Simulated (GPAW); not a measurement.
# Hg2MoO4 (C2/c): the O K absorption edge, part 2 of 2

What does one-electron theory with a core hole give for the O K edge of Hg2MoO4 (C2/c)?

GPAW 26.7.0; X-ray absorption from dipole matrix elements to empty bands, plane-wave PAW LDA.

So far. Step 5 (Spectrum with FCH, O atom 8): Main maxima below 24 eV (height): 1.3 eV (1.95), 3.7 eV (1.33), 4.9 eV (1.65), 12.4 eV (1.23) and 19.8 eV (0.88).  Step 5 (Spectrum with FCH, O atom 8): The hole costs E(hole) − E(ground) = 528.92 eV, and the lowest empty level of the hole cell on the spectrum's mesh lies at 5.01 eV, which puts the zero at 533.93 eV. With the free-atom term of -8.83 eV for this edge, the photon energy is 525.10 eV.

### Step 6. Spectrum with HCH, O atom 7

The holes are 4.9 Å apart. The data set carries half a charge, which charge=0 leaves uncompensated but for the background. Half a hole is Slater's transition state, a compromise that weakens the attraction. After the field has converged, empty bands are computed with the density fixed and the dipole matrix elements are summed.

Changed against the first core-hole run: core hole from full to half.

Contents of xas.py:

```python
import numpy as np
from ase import Atoms
from ase.parallel import parprint, paropen
from gpaw import GPAW, PW, FermiDirac, Mixer, MixerDif, setup_paths
from gpaw.test import gen
setup_paths.insert(0, '.')
gen('O', name='hch1s', xcname='LDA', corehole=(1, 0, 0.5), write_xml=True)
from gpaw.mpi import world
world.barrier()

atoms = Atoms('Hg4Mo2O8',
    cell=[[-2.08348748, 0, 4.46607837],
     [4.39588908, -5.87292667, 0],
     [4.39588908, 5.87292667, 0]],
    scaled_positions=[[0.51941088, 0.2488722, 0.46673166],
     [0.98058912, 0.53326834, 0.7511278],
     [0.48058912, 0.7511278, 0.53326834],
     [0.01941088, 0.46673166, 0.2488722],
     [0.25, 0.10068584, 0.89931416],
     [0.75, 0.89931416, 0.10068584],
     [0.30234592, 0.0523313, 0.66700393],
     [0.64316242, 0.18285965, 0.08617362],
     [0.14316242, 0.08617362, 0.18285965],
     [0.69765408, 0.9476687, 0.33299607],
     [0.85683758, 0.91382638, 0.81714035],
     [0.35683758, 0.81714035, 0.91382638],
     [0.80234592, 0.66700393, 0.0523313],
     [0.19765408, 0.33299607, 0.9476687]],
    pbc=True)
atoms.calc = calc = GPAW(legacy_gpaw=True, mode=PW(500, force_complex_dtype=True), xc='LDA', setups={6: 'hch1s'},
    kpts={'size': (3, 2, 2), 'gamma': True}, occupations=FermiDirac(0.02),
    charge=0, mixer=Mixer(0.1, 5, 50), maxiter=150,
    convergence={'density': 0.0001, 'eigenstates': 1e-6}, txt='scf.txt')
energy = atoms.get_potential_energy() + calc.get_reference_energy()
ef = calc.get_fermi_level()
out = dict(energy=energy, fermi=ef, forces=atoms.get_forces().tolist())
parprint(f'all-electron energy {energy:.4f} eV, Fermi level {ef:.4f} eV')
ev = np.array([[calc.get_eigenvalues(k, s) for k in range(len(calc.get_ibz_k_points()))] for s in range(calc.get_number_of_spins())])
out['homo'], out['lumo'], out['counts'] = ev[ev < ef].max(), ev[ev > ef].min(), sorted(set((ev < ef).sum((0, 2)).tolist()))
out['filled'] = (ev[:, 0] < ef).sum(1).tolist()

from ase.units import Ha
from gpaw.xas import dipole_matrix_elements
nb = int(calc.get_number_of_electrons() / 2) + 150
top, nb = nb, nb + 8 + nb // 12
nscf = calc.fixed_density(kpts={'size': (4, 3, 3), 'gamma': True}, nbands=nb,
    convergence={'bands': top, 'eigenstates': 5e-3}, maxiter=60, txt='nscf.txt')
cell = atoms.cell.array
ops = [cell.T @ U.T @ np.linalg.inv(cell.T) for U in nscf.wfs.kd.symmetry.op_scc]
filled = [74]  # bands filled in the ground state, by spin
E = np.arange(-6, 34, 0.1)
fwhm = np.interp(E, [4, 25], [0.9, 3.5])
Y, X, zero, highest = 0, 0, 1e9, 1e9
for spin in range(nscf.get_number_of_spins()):
    wfs = nscf.wfs
    mine = wfs.bd.get_slice()  # this rank's bands
    A = dipole_matrix_elements(wfs.setups[6])
    eps = np.zeros((wfs.kd.nibzkpts, nb))
    d = np.zeros((3, A.shape[1], wfs.kd.nibzkpts, nb), complex)
    for kpt in wfs.kpt_u:
        if kpt.s == spin and 6 in kpt.P_ani:
            eps[kpt.k, mine] = kpt.eps_n * Ha
            d[:, :, kpt.k, mine] = (kpt.weight * wfs.nspins / 2) ** 0.5 * np.inner(A, kpt.P_ani[6])
    world.sum(eps)
    world.sum(d)
    T = np.einsum('amkn,bmkn->abkn', d, d.conj()).real
    T = sum(np.einsum('ai,ijkn,bj->abkn', R, T, R) for R in ops) / len(ops)
    empty = np.ones_like(eps, bool) & (np.arange(nb) >= filled[spin])
    zero, highest = min(zero, eps[empty].min()), min(highest, eps[:, top - 1].min())
    lines = [(eps, T, empty)] if spin == 0 else lines + [(eps, T, empty)]
for eps, T, empty in lines:
    f = np.einsum('aakn->akn', T).reshape(3, -1)
    x = eps.ravel() - zero
    w = np.interp(x, E, fwhm) / 2.35482
    g = np.exp(-0.5 * ((E[:, None] - x) / w) ** 2) / (w * (2 * np.pi) ** 0.5)
    Y = Y + (f * empty.ravel()) @ g.T
    X = X + (f * ~empty.ravel()) @ g.T
out.update(E=E.round(2).tolist(), xas=Y.tolist(), xes=X.tolist(), zero=zero, valid=highest - zero, nk=len(eps), nb=nb)
for i in range(0, len(E), 10):
    parprint(f'{E[i]:7.2f}', *(f'{v:10.3e}' for v in Y[:, i]))
import json
with paropen('out.json', 'w') as f:
    json.dump(out, f)
```

On the command line:

```bash
OMP_NUM_THREADS=1 mpirun -n 4 gpaw python xas.py
```

It took 2.2 min on 4 MPI ranks of Intel Xeon Platinum 8488C (Sapphire Rapids), shared host; peak memory 0.58 GiB; 8.6 min of CPU time.

| E (eV) | first run | this run |
| --- | --- | --- |
| -2.0 | 0.00 | 0.00 |
| -1.0 | 0.01 | 0.00 |
| 0.0 | 1.87 | 0.96 |
| 1.0 | 1.85 | 3.08 |
| 2.0 | 0.71 | 1.02 |
| 3.0 | 1.15 | 0.84 |
| 4.0 | 2.17 | 1.83 |
| 5.0 | 1.01 | 1.41 |
| 6.0 | 0.89 | 1.11 |
| 7.0 | 0.83 | 0.85 |
| 8.0 | 0.73 | 0.69 |
| 9.0 | 0.84 | 0.80 |
| 10.0 | 0.99 | 0.92 |
| 11.0 | 0.85 | 0.79 |
| 12.0 | 0.81 | 0.76 |
| 13.0 | 0.76 | 0.71 |
| 14.0 | 0.72 | 0.69 |
| 15.0 | 0.73 | 0.68 |
| 16.0 | 0.69 | 0.61 |
| 17.0 | 0.66 | 0.57 |
| 18.0 | 0.75 | 0.64 |
| 19.0 | 0.91 | 0.77 |
| 20.0 | 1.04 | 0.89 |
| 21.0 | 1.09 | 0.95 |
| 22.0 | 1.04 | 0.92 |
| 23.0 | 0.94 | 0.84 |
| 24.0 | 0.82 | 0.73 |
| 25.0 | 0.75 | 0.66 |
| 26.0 | 0.74 | 0.64 |
| 27.0 | 0.77 | 0.66 |
| 28.0 | 0.81 | 0.69 |
| 29.0 | 0.85 | 0.72 |
| 30.0 | 0.90 | 0.76 |
| 31.0 | 0.94 | 0.80 |
| 32.0 | 0.96 | 0.82 |

The scaled spectrum changes by 29 % r.m.s. A shift of +0.4 eV leaves 14 %. The highest intensity below 16 eV goes from 0.5 eV (3.18) to 0.8 eV (3.29).

### Step 7. Site by site

| atom | surroundings | onset shift (eV) | energy of the highest intensity below 16 eV |
| --- | --- | --- | --- |
| 7 | 1 Mo at 1.74 Å (terminal, site symmetry 1) | +0.00 | 0.5 |
| 8 | 1 Mo at 1.90 Å, 1 Hg at 2.17 Å and 1 Mo at 2.29 Å (distorted trigonal planar, site symmetry 1) | +0.05 | 1.3 |

On one energy scale, from the first site's zero:

| E (eV) | atom 7 | atom 8 |
| --- | --- | --- |
| -2.0 | 0.00 | 0.00 |
| -1.0 | 0.01 | 0.00 |
| 0.0 | 1.87 | 0.36 |
| 1.0 | 1.85 | 1.76 |
| 2.0 | 0.71 | 1.43 |
| 3.0 | 1.15 | 0.86 |
| 4.0 | 2.17 | 1.31 |
| 5.0 | 1.01 | 1.64 |
| 6.0 | 0.89 | 1.05 |
| 7.0 | 0.83 | 0.74 |
| 8.0 | 0.73 | 0.65 |
| 9.0 | 0.84 | 0.62 |
| 10.0 | 0.99 | 0.80 |
| 11.0 | 0.85 | 1.01 |
| 12.0 | 0.81 | 1.20 |
| 13.0 | 0.76 | 1.19 |
| 14.0 | 0.72 | 1.04 |
| 15.0 | 0.73 | 0.87 |
| 16.0 | 0.69 | 0.74 |
| 17.0 | 0.66 | 0.70 |
| 18.0 | 0.75 | 0.77 |
| 19.0 | 0.91 | 0.85 |
| 20.0 | 1.04 | 0.88 |
| 21.0 | 1.09 | 0.83 |
| 22.0 | 1.04 | 0.75 |
| 23.0 | 0.94 | 0.68 |
| 24.0 | 0.82 | 0.63 |
| 25.0 | 0.75 | 0.61 |
| 26.0 | 0.74 | 0.64 |
| 27.0 | 0.77 | 0.69 |
| 28.0 | 0.81 | 0.76 |
| 29.0 | 0.85 | 0.83 |
| 30.0 | 0.90 | 0.89 |
| 31.0 | 0.94 | 0.94 |
| 32.0 | 0.96 | 0.96 |

### Step 8. Summary of results

* absorber and edge: O K, atom 7 of the ground-state input (counted from 1)
* surroundings: 1 Mo at 1.74 Å (terminal, site symmetry 1)
* highest intensity below 16 eV: 0.5 eV above the zero, height 3.18
* photon energy of the zero, with the added terms: 525.1 eV (raw 533.9 eV; LDA puts this hole about 4 eV below PBE, itself good to a few eV)

In words: The O K edge of atom 7, with 1 Mo at 1.74 Å (terminal, site symmetry 1), has its highest intensity of the first 16 eV at 0.5 eV above the zero, near 526 eV in photon energy (LDA puts this hole about 4 eV below PBE, itself good to a few eV), 3.2 times the mean level of the first 20 eV (Gaussian full width 0.9 eV up to 4 eV, rising linearly to 3.5 eV at 25 eV). The O K spectra of the 2 sites differ in shape by up to 31 % r.m.s. after the best shift, and their zeros spread over 0.05 eV. Changing the core hole from full to half alters the shape by 29 % r.m.s., so the choice matters here. At the O K edge of atom 7 polarisation matters most near 3.9 eV, where the curves differ by 3.8 on this scale. The holes are only 4.9 Å apart, so the shape is probably not converged with cell size; no larger cell was run here. The mesh is coarse (0.35 Å⁻¹ between points), so small maxima may be mesh ripples. Lifetime broadening is put in by hand, and intensities beyond about 20 eV depend on it and on the partial waves. The structure is a computed Materials Project entry and may be a hypothetical form.

[Logs are printed without paths, hosts, clocks, repeated set-up lines and the standing remarks that a program may print on its own settings, such as how far it seeks lower states.]

[Hosts, paths, dates, database ids (printed as entryN), source tags and the programs' standing remarks are cut or masked in the printed files.]

[Lists of maxima count a maximum above −3 eV only where it reaches 4 % of the highest in the window and stands out from its surroundings by 2 % of it (1.5 % where it reaches 55 %); shoulders and weaker maxima are passed over, and of the rest the first, up to two pre-edge ones and the few strongest are named.]
